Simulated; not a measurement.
# V_C (site 1) in SiC (P6_3mc), charge +1

Aim: the structure, spin and electronic states of V_C (site 1) in SiC (P6_3mc) with charge +1. The model is a cell of 108 host atoms with 1 C taken out.

Method: plane-wave PAW DFT, r2SCAN and HSE06; relaxation and single points of a defect supercell at fixed charge in a uniform background.

Most raw output is cut from this account.

In doubt: a hybrid run on one k-point (steps 3, 4), which bears on gaps, levels and energies.

### Step 1. The starting structure

The cell holds 107 atoms: 54 Si and 53 C. Cell: a = 9.236 Å, b = 9.236 Å, c = 15.108 Å, α = 90.0°, β = 90.0°, γ = 120.0°. It derives from SiC (space group P6_3mc). Nearest the centre at fractional (0.556, 0.444, 0.542): Si88 at 1.89 Å, Si100 at 1.89 Å, Si53 at 1.89 Å, Si51 at 1.89 Å, C47 at 3.08 Å, C94 at 3.08 Å, C106 at 3.08 Å, C11 at 3.08 Å. The cell carries charge +1.

Screening for the image-charge correction: ε∞ = (7.09, 7.09, 7.35), ε0 = (10.43, 10.43, 10.95), computed on the host (DFPT, PBEsol, on the r2SCAN cell), and a cell off the functional's own equilibrium shifts the ionic part.

The cell's shortest repeat is 9.2 Å.

Spin is on, and the cell's moment is fixed at 1 μB.

### Step 2. Geometry, r2SCAN

Each atom starts 0.05 Å or so off its site in a random direction: a symmetric start keeps its symmetry, and would miss off-centre moves and Jahn–Teller distortions. Forces are taken at one point at (¼, ¼, ¼). The cell holds 1 electron fewer than the neutral one, with a uniform background that keeps it neutral on the whole. The electron count is odd, so at least one spin is unpaired; this run locks the moment at 1 μB.

The input, qp1_M1.relax/input.yaml:

```yaml
crystal:
  lattice:
    - [3.07866498, 0.0, 0.0]
    - [-1.53933249, 2.66620208, 0.0]
    - [0.0, 0.0, 15.1078644]
  atoms:
    - { symbol: Si, position: [0.333333, 0.666667, 0.832985] }
    - { symbol: Si, position: [0.666667, 0.333333, 0.332985] }
    - { symbol: Si, position: [0.666667, 0.333333, 0.666501] }
    - { symbol: Si, position: [0.333333, 0.666667, 0.166501] }
    - { symbol: Si, position: [0.0, 0.0, 0.499722] }
    - { symbol: Si, position: [0.0, 0.0, 0.999722] }
    - { symbol: C, position: [0.0, 0.0, 0.874367] }
    - { symbol: C, position: [0.0, 0.0, 0.374367] }
    - { symbol: C, position: [0.333333, 0.666667, 0.707997] }
    - { symbol: C, position: [0.666667, 0.333333, 0.207997] }
    - { symbol: C, position: [0.666667, 0.333333, 0.541528] }
    - { symbol: C, position: [0.333333, 0.666667, 0.041528] }
  supercell: [3, 3, 1]
  defects: [{ vacancy: 58 }]
total_charge: 1
basis:
  ecutwfc: 500
  xc_grid: 2
hamiltonian:
  xc: r2scan
  pseudopotentials: { kind: paw, paw: { folder: soft_1 } }
kpoints:
  mp_grid: { grid: [1, 1, 1], shift: [0.25, 0.25, 0.25] }
magnetization:
  spin_polarized: true
  initial_magnetization: 1
  spin_locking: { lock_magnetization: hard }
scf:
  occupations: { method: fixed }
  max_iter: 80
output:
  forces: true
  charged_corrections:
    epsilon: [7.09, 7.09, 7.35]
    static_epsilon: [10.43, 10.43, 10.95]
    defect_position: [0.555556, 0.444444, 0.541529]
relax:
  f_tol: 0.02
  max_steps: 60
  random_displacement: { amplitude: 0.05, seed: 7305 }
checkpoint:
  write: "../qp1_M1.relax.run"
  compress: false
  write_wavefunctions: true
  write_every: 100000
```

Launch:

```
$ dft run input.yaml --threads 8 --pin off --max-ram 18841MiB --backend cpu --events-out ev --progress --plain --runs-dir out
```

It took 3.6 min on 8 threads of Arm Neoverse V2, shared host; peak memory 5.3 GiB; 28 min of CPU time.

The steps of the relaxation:

```
step  energy less that of the first step (eV)  largest force component (eV/Å)
   1                                   0.0000                          2.4997
   2                                  -3.0554                          1.2569
   3                                  -4.0257                          0.1779
   4                                  -4.0338                          0.0471
   5                                  -4.0345                          0.0259
   6                                  -4.0348                          0.0184
```

The atoms that moved most (Å, from the sites as typed, ahead of the random displacement, the mean shift of all atoms taken out):

```
 atom      dx      dy      dz  length
Si100   0.058   0.069  -0.022   0.092
 Si53  -0.045  -0.059   0.043   0.085
 Si51  -0.029  -0.033   0.028   0.051
  C92  -0.018  -0.015  -0.041   0.047
 Si88   0.037   0.012  -0.017   0.043
  C56   0.008   0.012   0.038   0.041
 C106   0.026   0.030   0.000   0.039
  C11  -0.015  -0.032   0.010   0.037
```

The largest force component ends at 0.0184 eV/Å, within the tolerance of 0.02 eV/Å. The energy fell by 4.03 eV, counted from the randomly displaced start.

The atoms nearest to the centre after the run:

```
 atom  distance (Å)
 Si88         1.916
 Si51         1.920
 Si53         1.933
Si100         1.961
  C92         3.038
  C47         3.043
  C56         3.045
  C91         3.061
  C57         3.062
  C70         3.064
  C94         3.074
  C45         3.082
  C23         3.083
 C103         3.097
  C11         3.111
 C106         3.121
```

### Step 3. Relaxation, HSE06

A change of functional changes the forces, most of all where a carrier localises, so the structure is relaxed again under HSE06.

The input, qp1_M1.hrelax/input.yaml:

```yaml
crystal:
  checkpoint: "../qp1_M1.relax.run"
  host: checkpoint
total_charge: 1
basis:
  ecutwfc: 420
  xc_grid: 2
hamiltonian:
  xc: hse06
  pseudopotentials: { kind: paw, paw: { folder: soft_1 } }
kpoints:
  mp_grid: { grid: [1, 1, 1], shift: [0.25, 0.25, 0.25] }
magnetization:
  spin_polarized: true
  initial_magnetization: 1
  spin_locking: { lock_magnetization: hard }
scf:
  occupations: { method: fixed }
  max_iter: 80
output:
  forces: true
  charged_corrections:
    epsilon: [7.09, 7.09, 7.35]
    static_epsilon: [10.43, 10.43, 10.95]
    defect_position: [0.555556, 0.444444, 0.541529]
relax:
  f_tol: 0.03
  max_steps: 40
  escape_saddle: false
checkpoint:
  write: "../qp1_M1.hrelax.run"
  compress: false
  write_wavefunctions: true
  write_every: 100000
```

Elapsed: 14 min, on 8 threads; peak memory 6 GiB.

Hardly anything moved in the relaxation; the energy changed by under 0.2 meV an atom.

The largest force component ends at 0.0248 eV/Å, within the tolerance of 0.03 eV/Å. The energy fell by 0.00 eV.

Neighbours of the ideal centre at the end:

```
 atom  distance (Å)
 Si88         1.919
 Si51         1.922
 Si53         1.936
Si100         1.964
  C92         3.037
  C56         3.044
  C47         3.044
  C91         3.061
  C57         3.062
  C70         3.063
  C94         3.074
  C45         3.082
  C23         3.083
 C103         3.097
  C11         3.112
```

### Step 4. Single point

This run also reports how far each state near the gap is spread, and the spin density at the nuclei.

The input, qp1_M1.hybq/input.yaml:

```yaml
crystal:
  checkpoint: "../qp1_M1.hrelax.run"
  host: checkpoint
total_charge: 1
basis:
  ecutwfc: 420
  xc_grid: 2
hamiltonian:
  xc: hse06
  pseudopotentials: { kind: paw, paw: { folder: soft_1 } }
kpoints:
  mp_grid: { grid: [1, 1, 1], shift: [0.25, 0.25, 0.25] }
magnetization:
  spin_polarized: true
  initial_magnetization: 1
  spin_locking: { lock_magnetization: hard }
scf:
  occupations: { method: fixed }
  max_iter: 80
output:
  forces: true
  charged_corrections:
    epsilon: [7.09, 7.09, 7.35]
    static_epsilon: [10.43, 10.43, 10.95]
    defect_position: [0.555556, 0.444444, 0.541529]
  eigenvalues: true
  eigenstates: { localisation: true }
  populations: true
  efg: {}
  write_density: true
  write_potential: true
  volumetric_format: npy
checkpoint:
  read: "../qp1_M1.hrelax.run"
  write: "../qp1_M1.hybq.run"
  compress: false
  write_wavefunctions: false
  write_every: 100000
```

Wall time 5.3 min (8 threads); peak memory 5.4 GiB.

States next to the filling edge at the first k-point, on the run's own zero (eigenstates.tsv). The participation number counts the atoms that a state is spread over, of 107; bands count from 0.

```
spin  band  energy (eV)  occupation  participation  largest share on  share
down   207        8.045        1.00           68.0               C48   0.04
down   208        8.158        1.00           63.6              Si51   0.03
down   209        8.243        1.00           75.4              C105   0.03
down   210        8.309        1.00           70.3               C81   0.03
down   211        8.357        1.00           66.0               C71   0.04
down   212        8.497        1.00           72.9               C36   0.02
down   213       11.471        0.00           13.9              Si53   0.14
down   214       11.733        0.00           15.3              Si51   0.17
down   215       11.839        0.00           15.7              Si53   0.14
down   216       12.357        0.00           97.2              Si51   0.02
down   217       12.387        0.00           94.7              Si53   0.02
  up   208        8.109        1.00           69.0               C67   0.03
  up   209        8.221        1.00           74.7              C105   0.03
  up   210        8.298        1.00           67.7               C24   0.03
  up   211        8.348        1.00           63.8               C71   0.04
  up   212        8.489        1.00           72.3               C36   0.02
  up   213       10.203        1.00            9.5             Si100   0.22
  up   214       11.535        0.00           12.1              Si88   0.21
  up   215       11.631        0.00           14.9              Si51   0.16
  up   216       12.315        0.00           96.6              Si51   0.02
  up   217       12.359        0.00           97.9              Si53   0.02
  up   218       12.590        0.00           95.4               Si4   0.02
```

Under HSE06 at one point at (¼, ¼, ¼), the highest filled state is spin up, spread over 9 of 107 atoms, and the lowest empty one, 1.27 eV above it, is spin down, spread over 14 of 107 atoms.

Löwdin populations of the atoms near the centre, and their excess over far atoms of the same element, which can also hold differences between inequivalent host sites (the log counts sites from 0):

```
 atom  distance from the centre (Å)  electrons  excess
 Si88                          1.92      3.138   0.177
 Si51                          1.92      3.127   0.166
 Si53                          1.94      3.240   0.278
Si100                          1.96      3.242   0.281
  C92                          3.04      4.922  -0.025
  C56                          3.04      4.925  -0.022
  C47                          3.04      4.922  -0.024
  C91                          3.06      4.931  -0.016
```

The largest moments in the atoms' spheres: Si100 0.07, Si53 0.07, C23 0.02, C103 0.01, C11 0.01, Si5 0.01 μB.

Isotropic hyperfine couplings from the contact spin densities (Fermi contact term with core polarisation, no dipolar part), the largest:

```
 atom  isotope  distance from the centre (Å)  contact spin density (e/Å³)  A (MHz)
Si100     29Si                          1.96                         2.39   -315.2
 Si53     29Si                          1.94                         2.27   -299.6
  Si5     29Si                          4.74                        0.734    -96.7
  C11      13C                          3.11                        0.334     55.7
 C106      13C                          3.12                        0.302     50.3
 Si17     29Si                          4.74                        0.239    -31.4
 Si76     29Si                          4.74                        0.202    -26.6
  C23      13C                          3.08                        0.122     20.3
  C94      13C                          3.07                       0.0890     14.8
 Si88     29Si                          1.92                        0.111    -14.6
```

Spin density in the ac plane at fractional y = 0.444, through the centre, with atoms of Si and C within 0.45 Å of it.

Ten even steps from '_' (-1.19 × 1e-2 e/Å³) to '@' (3.98 × 1e-2 e/Å³), each cell a mean:
```
::::::::::::::::::::::::::::::::::::::::::::::::::::
::::::::::::::::::::::::::::::::::::::::::::::::::::
::::::::::::::::::::::::::::::::::::::::::::::::::::
::::::::::::::::::::::::::::::::::::::::::::::::::::
::::::::::::::::::::::::::::::::::::::::::::::::::::
::::::::::::::::::::::::::::::::::::::::::::::::::::
::::::::::::::::::::::::::::::::::::::::::::::::::::
::::::::::::::::::::::::::::::::::::::::::::::::::::
::::::::::::::::::::--======::......::::::::::::::::
::::::::::::--::::--++****==..____..::::::::::::::::
::----====--++++::--##@@%%==..__..::--::::--==--==--
::--======::====::::**@@##==::::==++++==::--==----::
::------::::::::::::--==--::::--==++++--::::::::::::
::::::::::::::::::::::::::::::::::::::::::::::::::::
::::::::::::::::::::::::::::::::::::::::::::::::::::
::::::::::::::::::::::::::::::::::::::::::::::::::::
::::::::::::::::::::::::::::::::::::::::::::::::::::
::::::::::::::::::::::::::::::::::::::::::::::::::::
::::::::::::::::::::::::::::::::::::::::::::::::::::
::::::::::::::::::::::::::::::::::::::::::::::::::::
::::::::::::::::::::::::::::::::::::::::::::::::::::
::::::::::::::::::::::::::::::::::::::::::::::::::::
::::::::::::::::::::::::::::::::::::::::::::::::::::
::::::::::::::::::::::::::::::::::::::::::::::::::::
```
Columns run along a (9.2 Å), rows up along c (15.1 Å). Atoms in or near the plane, at fractional coordinates: Si at (0.22, 0.33), Si at (0.22, 0.67), C at (0.22, 0.21), C at (0.22, 0.54), Si at (0.56, 0.33), Si at (0.55, 0.67), C at (0.56, 0.21), Si at (0.89, 0.33), Si at (0.89, 0.67), C at (0.89, 0.21), C at (0.89, 0.54).

Electrostatic potential energy in the ac plane at fractional y = 0.444, through the centre, with atoms of Si and C within 0.45 Å of it. With pseudopotentials it is smooth inside the atoms' cores, unlike the true potential.

Values in eV, 13 rows by 16 columns, each cell a mean:
```
  7   7  10  12  11   8   6   9  12  12   9   6   8  11  12  11
  6   6  11  13  12   8   5   9  12  12   9   5   7  12  13  11
  5   5   9  11  10   7   4   8  11  11   8   4   6  10  11  10
  9   9   3  -7  -3   8   9   6  -6  -6   5   9   9  -1  -7   1
  9   9 -10 -13 -16   4  10  -2 -16 -16  -2  10   6 -15 -12 -12
 10  10   2 -16  -8   9  10  11  10  10  10  10   9  -6 -17  -1
  2   2   5  -4   1   6   3   8  12  12   7   0   3   2  -5   4
 10  10   9   5   7  10  10  10   6   6  10   9  10   8   5   9
  8   8 -11 -15 -19   3   9  -2 -18 -17  -5   9   5 -18 -14 -15
 11  11   4 -12  -5  10  11   8  -9 -10   7  11  10  -2 -14   2
  4   3   0 -17  -9   5   2   4 -13 -15   4   3   5  -7 -17  -2
  8   8  11  13  12  10   8  10  12  12  11   8   9  12  13  12
  5   4  10  12  12   7   3   8  12  12   9   3   6  11  12  10
```
Columns run along a (9.2 Å; values clipped at the 3rd and 97th percentile), rows up along c (15.1 Å). Atoms in or near the plane, at fractional coordinates: Si at (0.22, 0.33), Si at (0.22, 0.67), C at (0.22, 0.21), C at (0.22, 0.54), Si at (0.56, 0.33), Si at (0.55, 0.67), C at (0.56, 0.21), Si at (0.89, 0.33), Si at (0.89, 0.67), C at (0.89, 0.21), C at (0.89, 0.54).

Valence density in the ac plane at fractional y = 0.444, through the centre, with atoms of Si and C within 0.45 Å of it. It is the smooth field of the valence electrons, not physical close to the nuclei.

Values in e/Å³, 13 rows by 16 columns, each cell a mean:
```
0.3 0.3 0.1 0.1 0.1 0.2 0.3 0.2 0.1 0.1 0.2 0.3 0.2 0.1 0.1 0.1
0.6 0.6 0.2 0.1 0.1 0.4 0.7 0.4 0.1 0.1 0.3 0.6 0.5 0.2 0.1 0.2
0.3 0.3 0.2 0.1 0.1 0.3 0.4 0.2 0.1 0.1 0.2 0.4 0.3 0.1 0.1 0.1
0.4 0.4 0.3 0.2 0.3 0.4 0.4 0.4 0.2 0.2 0.4 0.4 0.4 0.3 0.2 0.3
0.3 0.3 0.4 0.3 0.3 0.3 0.3 0.3 0.2 0.2 0.3 0.3 0.3 0.3 0.3 0.3
0.2 0.2 0.7 1.4 1.1 0.4 0.2 0.2 0.2 0.2 0.2 0.2 0.3 1.0 1.4 0.8
0.3 0.3 0.6 0.8 0.7 0.4 0.2 0.2 0.1 0.1 0.2 0.3 0.4 0.7 0.9 0.6
0.3 0.3 0.2 0.2 0.2 0.3 0.3 0.3 0.2 0.2 0.3 0.3 0.3 0.2 0.2 0.2
0.4 0.4 0.4 0.2 0.3 0.4 0.4 0.4 0.3 0.2 0.4 0.4 0.4 0.3 0.2 0.4
0.2 0.2 0.5 1.0 0.8 0.3 0.1 0.3 0.9 0.9 0.4 0.1 0.2 0.7 1.0 0.5
0.4 0.3 0.8 1.3 1.1 0.5 0.3 0.6 1.2 1.2 0.7 0.3 0.4 1.0 1.3 0.9
0.2 0.3 0.2 0.1 0.1 0.2 0.3 0.2 0.1 0.1 0.2 0.3 0.2 0.1 0.1 0.2
0.6 0.6 0.3 0.1 0.1 0.5 0.7 0.4 0.1 0.1 0.3 0.7 0.5 0.2 0.1 0.2
```
Columns run along a (9.2 Å), rows up along c (15.1 Å). Atoms in or near the plane, at fractional coordinates: Si at (0.22, 0.33), Si at (0.22, 0.67), C at (0.22, 0.21), C at (0.22, 0.54), Si at (0.56, 0.33), Si at (0.55, 0.67), C at (0.56, 0.21), Si at (0.89, 0.33), Si at (0.89, 0.67), C at (0.89, 0.21), C at (0.89, 0.54).

### Step 5. Results

```
charge                                                                 : +1
total moment                                                           : 1.00 μB, locked in the input
energy gained in the first finished relaxation of this state as set up : 4.03 eV, from the randomly displaced start
largest displacement from the ideal sites (HSE06)                      : 0.10 Å, counted against the far atoms
atoms nearest to the centre (HSE06)                                    : Si 1.92, Si 1.92, Si 1.94, Si 1.96, C 3.04, C 3.04, C 3.04, C 3.06, C 3.06, C 3.06, C 3.07, C 3.08, C 3.08, C 3.10 Å
highest filled state at the first k-point                              : spin up, spread over 9 of 107 atoms
lowest empty state at the first k-point                                : 1.27 eV above it, spin down, spread over 14 of 107 atoms
largest moment in an atom's sphere                                     : 0.07 μB on Si100, 2.0 Å from the centre; 1 other comes within a tenth of that
largest contact hyperfine coupling                                     : -315 MHz (29Si, Si100)
```

At charge +1 the cell relaxes by 4.03 eV from its start (a figure that depends in part on that start) in its first finished relaxation; after the last one (HSE06) atoms stand up to 0.10 Å from the ideal sites; at the first k-point the highest filled state is spread over 9 of 107 atoms and the lowest empty one lies 1.27 eV above it. The energy fell by 4.035 eV from the randomly displaced start; against the sites as typed, Si100 ends farthest off, by 0.09 Å, once the mean shift is taken out. What this leaves open: one k-point off the zone centre stands for the whole zone.

[Logs are printed without paths, hosts, clocks, repeated set-up lines and the standing remarks that a program may print on its own settings, such as how far it seeks lower states.]

[Hosts, paths, dates, database ids (printed as entryN), source tags and the programs' standing remarks are cut or masked in the printed files.]

[A defect's name tells the site on which it was built; relaxed atoms can leave that site.]

[For some hosts the program warned that the k-mesh of the response run may be too coarse for force constants and the static dielectric constant; such warnings are not shown here.]
